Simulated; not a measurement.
# InSe (layers cut from the bulk crystal): the gap up the ladder of methods, part 2 of 2

What gap does each level of theory give for InSe (layers cut from the bulk crystal), and in what time?

Density functionals, hybrids and G0W0, plane waves, PAW. Known limits of the many-body steps: finite bands, screening cutoff and k mesh; no spin-orbit coupling in G0W0; d shells not analysed; screening cutoff under 40 eV in some runs.

So far. Step 5 (HSE06 on the 6×6×1 mesh): Over mesh and listed points the gap is 2.402 eV, from k = (0.100, 0.100, 0.000) to k = Γ. The least direct gap found is 2.459 eV, at k = Γ. On the 6×6×1 mesh alone the same run gives 2.405 eV, so that mesh misses an edge of HSE06: 2.405 − 2.402 = +0.003 eV. HSE06 against PBE: 2.402 − 1.622 = +0.780 eV, with the same mesh, files and cutoff, and both edges at the same k points. The program's warnings for this run: xc potential rough in thin density.

In doubt: masses and optical values from hybrid runs of this build are listed as unsure (step 8), which bears on the screening that GW takes from such a start.

## Step 7: G0W0@PBE, 6×6×1 mesh, 776 empty bands, screening to 80 eV

G0W0 replaces the xc potential by a self-energy built once from the orbitals of the start. Levels are corrected in the window of bands that the input names, at points of the mesh.

This step: G0W0 on PBE, plane waves, PAW.

input.yaml reads:

```yaml
crystal:
  lattice:
    - [4.0283038166, 0.0, 0.0]
    - [-2.0141519083, 3.4886134394, 0.0]
    - [0.0, 0.0, 34.0]
  atoms:
    - { symbol: Se, position: [0.3333333333, 0.6666666667, 0.4208363843] }
    - { symbol: In, position: [0.6666666667, 0.3333333333, 0.4589065086] }
    - { symbol: In, position: [0.6666666667, 0.3333333333, 0.5410934914] }
    - { symbol: Se, position: [0.3333333333, 0.6666666667, 0.5791636157] }
  periodic: [true, true, false]
kpoints:
  mp_grid: { grid: [6, 6, 1] }
hamiltonian:
  xc: pbe
  pseudopotentials: { kind: paw, paw: { folder: "./paw" } }
scf:
  occupations: { method: fixed }
  convergence: { dr2_threshold: 1.0e-10 }
gw:
  n_empty_bands: 776
  ecut_chi: 80.0
  qp_bands: [v2, c2]
  qp_kpoints: band_edges
  screening: { model: contour_deformation }
```

Launch:

```console
$ dft run input.yaml --threads 3 --pin off --max-ram 92160MiB --backend cuda --events-out ev --progress --plain --runs-dir out --devices 1 --max-vram 13GiB
```

Numbers of over 12 decimals in the logs are rounded to 6 here.

What it wrote:

```text
GPUs: using 1 of 1 available (devices: 1).
[...]
GPU FFT provider: cuFFT
GPU libraries: cuBLAS 13.8.2, cuFFT 12.4.0, cuSOLVER 12.3.4
Crystal: 4 atoms, lattice volume = 477.809 Å³
Basis set: ecut = 420 eV, 9353 PW (Γ)
Bands: 35, of which v1, the nominal top of the filled ones, is band 29 counted from 1 (28 counted from 0)
Symmetry: 12 space group operations
[...]
k-points: 7 of 36 (time reversal used)
[...]
1    31     -2.4829    -7.4189    -3.6081   -11.5023  0.7685    -2.0013    -2.0076  root
[...]
6    28     -7.2468   -16.8304     2.1565   -13.9286  0.7078    -8.0163    -7.9921  root
     6    29     -7.0580   -14.8617     1.2744   -12.7882  0.7465    -7.8762    -7.8571  root
     6    30     -3.4144    -6.9349    -3.0815   -10.3081  0.7731    -3.1209    -3.1227  root
     6    31     -2.8805   -10.4005    -3.5382   -14.5839  0.7587    -2.2248    -2.2354  root
[key lines of the parts left out:]
SCF converged after 11 iterations
Free energy (F): -22136.077138 eV
Fermi energy:    -5.989989 eV
```

The job ended after 53 s (1 × NVIDIA H100 80GB HBM3 (shared by 6 runs) with 3 threads of AMD EPYC 7R13 (Zen 3), shared host; peak memory 2.9 GiB).

Numbers from this step:

```yaml
bands_summed: 805
plane_waves_in_the_screening_matrix: 727
g0w0_gap_over_the_corrected_points: 2.831 eV
k_of_the_valence_top: 0, 0.1667, 0
k_of_the_conduction_bottom: 0, 0, 0
starting_gap_on_the_mesh: 1.625 eV
z_at_the_valence_top: 0.7435
z_at_the_conduction_bottom: 0.7723
least_direct_g0w0_gap_over_the_corrected_points: 2.899 eV
```

Over 6 of 7 irreducible mesh points the G0W0 gap is 2.831 eV, from k = (0.000, 0.167, 0.000) to k = Γ. The PBE gap of this run on the mesh is 1.625 eV. The two states that bound the G0W0 gap lie that far apart at the start, so the correction of the gap is 2.831 − 1.625 = +1.206 eV.

## Step 8: G0W0@HSE06, 6×6×1 mesh, 360 empty bands, screening to 48 eV

This step: G0W0 on HSE06, plane waves, PAW.

input.yaml: that of step 7 with these lines changed.

```diff
@@ -14,3 +14,3 @@
 hamiltonian:
-  xc: pbe
+  xc: hse06
   pseudopotentials: { kind: paw, paw: { folder: "./paw" } }
@@ -18,6 +18,5 @@
   occupations: { method: fixed }
-  convergence: { dr2_threshold: 1.0e-10 }
 gw:
-  n_empty_bands: 776
-  ecut_chi: 80.0
+  n_empty_bands: 360
+  ecut_chi: 48.0
   qp_bands: [v2, c2]
```

What it wrote:

```text
GPUs: using 1 of 1 available (devices: 1).
[...]
GPU FFT provider: cuFFT
GPU libraries: cuBLAS 13.8.2, cuFFT 12.4.0, cuSOLVER 12.3.4
Crystal: 4 atoms, lattice volume = 477.809 Å³
Basis set: ecut = 420 eV, 9353 PW (Γ)
Bands: 35, of which v1, the nominal top of the filled ones, is band 29 counted from 1 (28 counted from 0)
Symmetry: 12 space group operations
[...]
k-points: 7 of 36 (time reversal used)
[...]
1    30     -3.1788   -10.1501    -2.8334   -13.7234  0.7990    -2.4305    -2.4389  root
     1    31     -2.2315    -7.0431    -3.2407   -10.8269  0.8034    -1.6836    -1.6884  root
[...]
6    28     -7.9831   -16.8353     2.0784   -14.5680  0.7532    -8.1728    -8.1719  root
     6    29     -7.6704   -14.8418     1.3046   -13.2124  0.7843    -7.9970    -7.9952  root
     6    30     -3.3624    -6.5906    -2.8326    -9.8338  0.8062    -2.9494    -2.9519  root
     6    31     -2.5403    -9.9832    -3.1129   -13.8775  0.7960    -1.7485    -1.7589  root
[key lines of the parts left out:]
Free energy (F): -22147.097382 eV
Fermi energy:    -6.540153 eV
```

Wall time 96 s (1 × NVIDIA H100 80GB HBM3 (shared by 6 runs) with 3 threads); peak memory 2.5 GiB; 86 s of CPU time.

This step gave:

| Quantity | Value |
| --- | --- |
| bands summed | 389 |
| plane waves in the screening matrix | 351 |
| G0W0 gap over the corrected points | 3.308 eV |
| k of the valence top | 0, 0.1667, 0 |
| k of the conduction bottom | 0, 0, 0 |
| starting gap on the mesh | 2.405 eV |
| Z at the valence top | 0.7836 |
| Z at the conduction bottom | 0.8087 |
| least direct G0W0 gap over the corrected points | 3.381 eV |

Over 6 of 7 irreducible mesh points the G0W0 gap is 3.308 eV, from k = (0.000, 0.167, 0.000) to k = Γ. The HSE06 gap of this run on the mesh is 2.405 eV. The two states that bound the G0W0 gap lie that far apart at the start, so the correction of the gap is 3.308 − 2.405 = +0.903 eV. G0W0@HSE06 against G0W0@PBE with 389 bands (a further run, in the table below): 3.308 − 2.818 = +0.490 eV, with the same mesh, files and cutoffs, and both edges at the same k points.

## Step 9: All levels together

Each gap is the least one over the points named; times are wall times on shared hosts, not benchmarks. A G0W0 time includes the run's own self-consistent start. Runs with listed points see these and the mesh alone, so an edge that moves elsewhere is missed. Rows marked * are further runs, not shown as steps, whose inputs differ from the G0W0 step on the same start in the columns given; solver thresholds can differ too.

| level | mesh | files, cutoff | bands summed, screening | points | gap (eV) | valence top | conduction bottom | least direct gap (eV) | time |
| --- | --- | --- | --- | --- | --- | --- | --- | --- | --- |
| PBE | 6×6×1 | soft_1 PAW, 420 eV | - | mesh and path | 1.622 | (0.100, 0.100, 0.000) | Γ | 1.693 | 25 s |
| PBE+SOC | 6×6×1 | soft_1 PAW, 420 eV | - | mesh and path | 1.599 | (0.067, 0.067, 0.000) | Γ | 1.634 | 23 s |
| r2SCAN | 6×6×1 | soft_1 PAW, 500 eV | - | mesh and listed points | 2.048 | (0.100, 0.100, 0.000) | Γ | 2.103 | 18 s |
| HSE06 | 6×6×1 | soft_1 PAW, 420 eV | - | mesh and listed points | 2.402 | (0.100, 0.100, 0.000) | Γ | 2.459 | 59 s |
| PBE0 | 6×6×1 | soft_1 PAW, 420 eV | - | mesh and listed points | 3.054 | (0.100, 0.100, 0.000) | Γ | 3.115 | 44 s |
| G0W0@PBE* | 6×6×1 | soft_1 PAW, 420 eV | 156, 24 eV | 6 of 7 irreducible mesh points | 2.834 | (0.000, 0.167, 0.000) | Γ | 2.939 | 31 s |
| G0W0@PBE* | 6×6×1 | soft_1 PAW, 420 eV | 389, 48 eV | 6 of 7 irreducible mesh points | 2.818 | (0.000, 0.167, 0.000) | Γ | 2.898 | 44 s |
| G0W0@PBE | 6×6×1 | soft_1 PAW, 420 eV | 805, 80 eV | 6 of 7 irreducible mesh points | 2.831 | (0.000, 0.167, 0.000) | Γ | 2.899 | 53 s |
| G0W0@PBE* | 6×6×1 | soft_1 PAW, 420 eV | 1455, 120 eV | 6 of 7 irreducible mesh points | 2.820 | (0.000, 0.167, 0.000) | Γ | 2.882 | 87 s |
| G0W0@PBE* | 9×9×1 | soft_1 PAW, 420 eV | 389, 48 eV | 10 of 12 irreducible mesh points | 2.874 | (0.111, 0.111, 0.000) | Γ | 2.960 | 63 s |
| G0W0@PBE* | 3×3×1 | soft_1 PAW, 420 eV | 389, 48 eV | 2 of 3 irreducible mesh points | 2.290 | Γ | Γ | 2.290 | 28 s |
| G0W0@HSE06 | 6×6×1 | soft_1 PAW, 420 eV | 389, 48 eV | 6 of 7 irreducible mesh points | 3.308 | (0.000, 0.167, 0.000) | Γ | 3.381 | 96 s |

## Step 10: What came out

```yaml
pbe_over_mesh_and_path: 1.622 eV
pbe_soc_over_mesh_and_path: 1.599 eV
r2scan_over_mesh_and_listed_points: 2.048 eV
hse06_over_mesh_and_listed_points: 2.402 eV
pbe0_over_mesh_and_listed_points: 3.054 eV
g0w0_pbe_805_bands_6x6x1_over_6_of_7_irreducible_mesh_points: 2.831 eV
g0w0_hse06_over_6_of_7_irreducible_mesh_points: 3.308 eV
known_limits: finite bands, screening cutoff and k mesh; no spin-orbit coupling in G0W0; d shells not analysed; screening cutoff under 40 eV in some runs
```

In words: The rows run from 1.599 eV (PBE+SOC) to 3.308 eV (G0W0@HSE06). They differ in mesh, plane-wave cutoff, bands and screening cutoff of G0W0 and the points over which the gap was sought as well as in level, so only pairs that share these are like for like. HSE06 against PBE: 2.402 − 1.622 = +0.780 eV, with the same mesh, files and cutoff, and both edges at the same k points. PBE0 against HSE06: 3.054 − 2.402 = +0.652 eV, with the same mesh, files and cutoff, and both edges at the same k points. G0W0@HSE06 against G0W0@PBE with 389 bands: 3.308 − 2.818 = +0.490 eV, with the same mesh, files and cutoffs, and both edges at the same k points. G0W0@PBE (805 bands, 6×6×1) moves the gap of its own start on the mesh by 2.831 − 1.625 = +1.206 eV, between the same two levels. Over mesh and path, PBE puts the valence top at k = (0.100, 0.100, 0.000), where no G0W0 correction was computed. The G0W0 gap over the whole zone is therefore not known from this run; at its settings it can only be equal to or under the 2.831 eV found, and no correction is carried over from another point. For the start itself the gap is 1.622 eV over mesh and path and 1.625 eV on the mesh of the G0W0 run. G0W0@HSE06 moves the gap of its own start on the mesh by 3.308 − 2.405 = +0.903 eV, between the same two levels. Over mesh and listed points, HSE06 puts the valence top at k = (0.100, 0.100, 0.000), where no G0W0 correction was computed. The G0W0 gap over the whole zone is therefore not known from this run; at its settings it can only be equal to or under the 3.308 eV found, and no correction is carried over from another point. For the start itself the gap is 2.402 eV over mesh and listed points and 2.405 eV on the mesh of the G0W0 run. What spin-orbit coupling does to the G0W0 levels was not computed, so no sum with the G0W0 gap is formed. For G0W0@PBE: from 156 bands and 24 eV to 1455 bands and 120 eV the gap moves by 2.820 − 2.834 = −0.014 eV (rung by rung 2.834, 2.818, 2.831, 2.820 eV); bands and screening cutoff rise together, so their parts are not told apart. The gap turns back along the series (2.834, 2.818, 2.831, 2.820 eV), so no line is drawn and the limit is not known. The other G0W0 rows are shown at one basis each (389 bands), so their distance from the limit is not known here. With the 9×9×1 mesh in place of the 6×6×1 mesh and all else as in the G0W0@PBE row with 389 bands, the gap differs by 2.874 − 2.818 = +0.056 eV, and that of the start by 1.627 − 1.624 = +0.003 eV; an edge lies at another k point, so this need not be the shift of one pair of states. With the 3×3×1 mesh in place of the 6×6×1 mesh and all else as in the G0W0@PBE row with 389 bands, the gap differs by 2.290 − 2.818 = −0.528 eV, and that of the start by 1.686 − 1.624 = +0.062 eV; an edge lies at another k point, so this need not be the shift of one pair of states. For the further run with 389 bands on the 3×3×1 mesh, the program warns: eigensolver not converged. The G0W0 runs are scalar-relativistic. One-shot GW is known to converge slowly in bands for compounds with shallow d shells. The cell holds In; the filling of the d shell and its place against the gap were not analysed here. G0W0 is shown with one set of atomic data (soft_1 PAW), so the error from the files is not known here. A screening cutoff under 40 eV is crude: G0W0@PBE with 156 bands at 24 eV.

[Paths, hosts, dates, memory and timing lines, banners, echoed tables and standing remarks are left out of the program output.]

[Logs are printed without paths, hosts, clocks, repeated set-up lines and the standing remarks that a program may print on its own settings, such as how far it seeks lower states.]

[Runs of the session that timed out or met a known fault of the program may be left out.]

[Cells called generated may have been cut or substituted from an entry of the Crystallography Open Database or the Materials Project.]

[Hosts, paths, dates, database ids (printed as entryN), source tags and the programs' standing remarks are cut or masked in the printed files.]
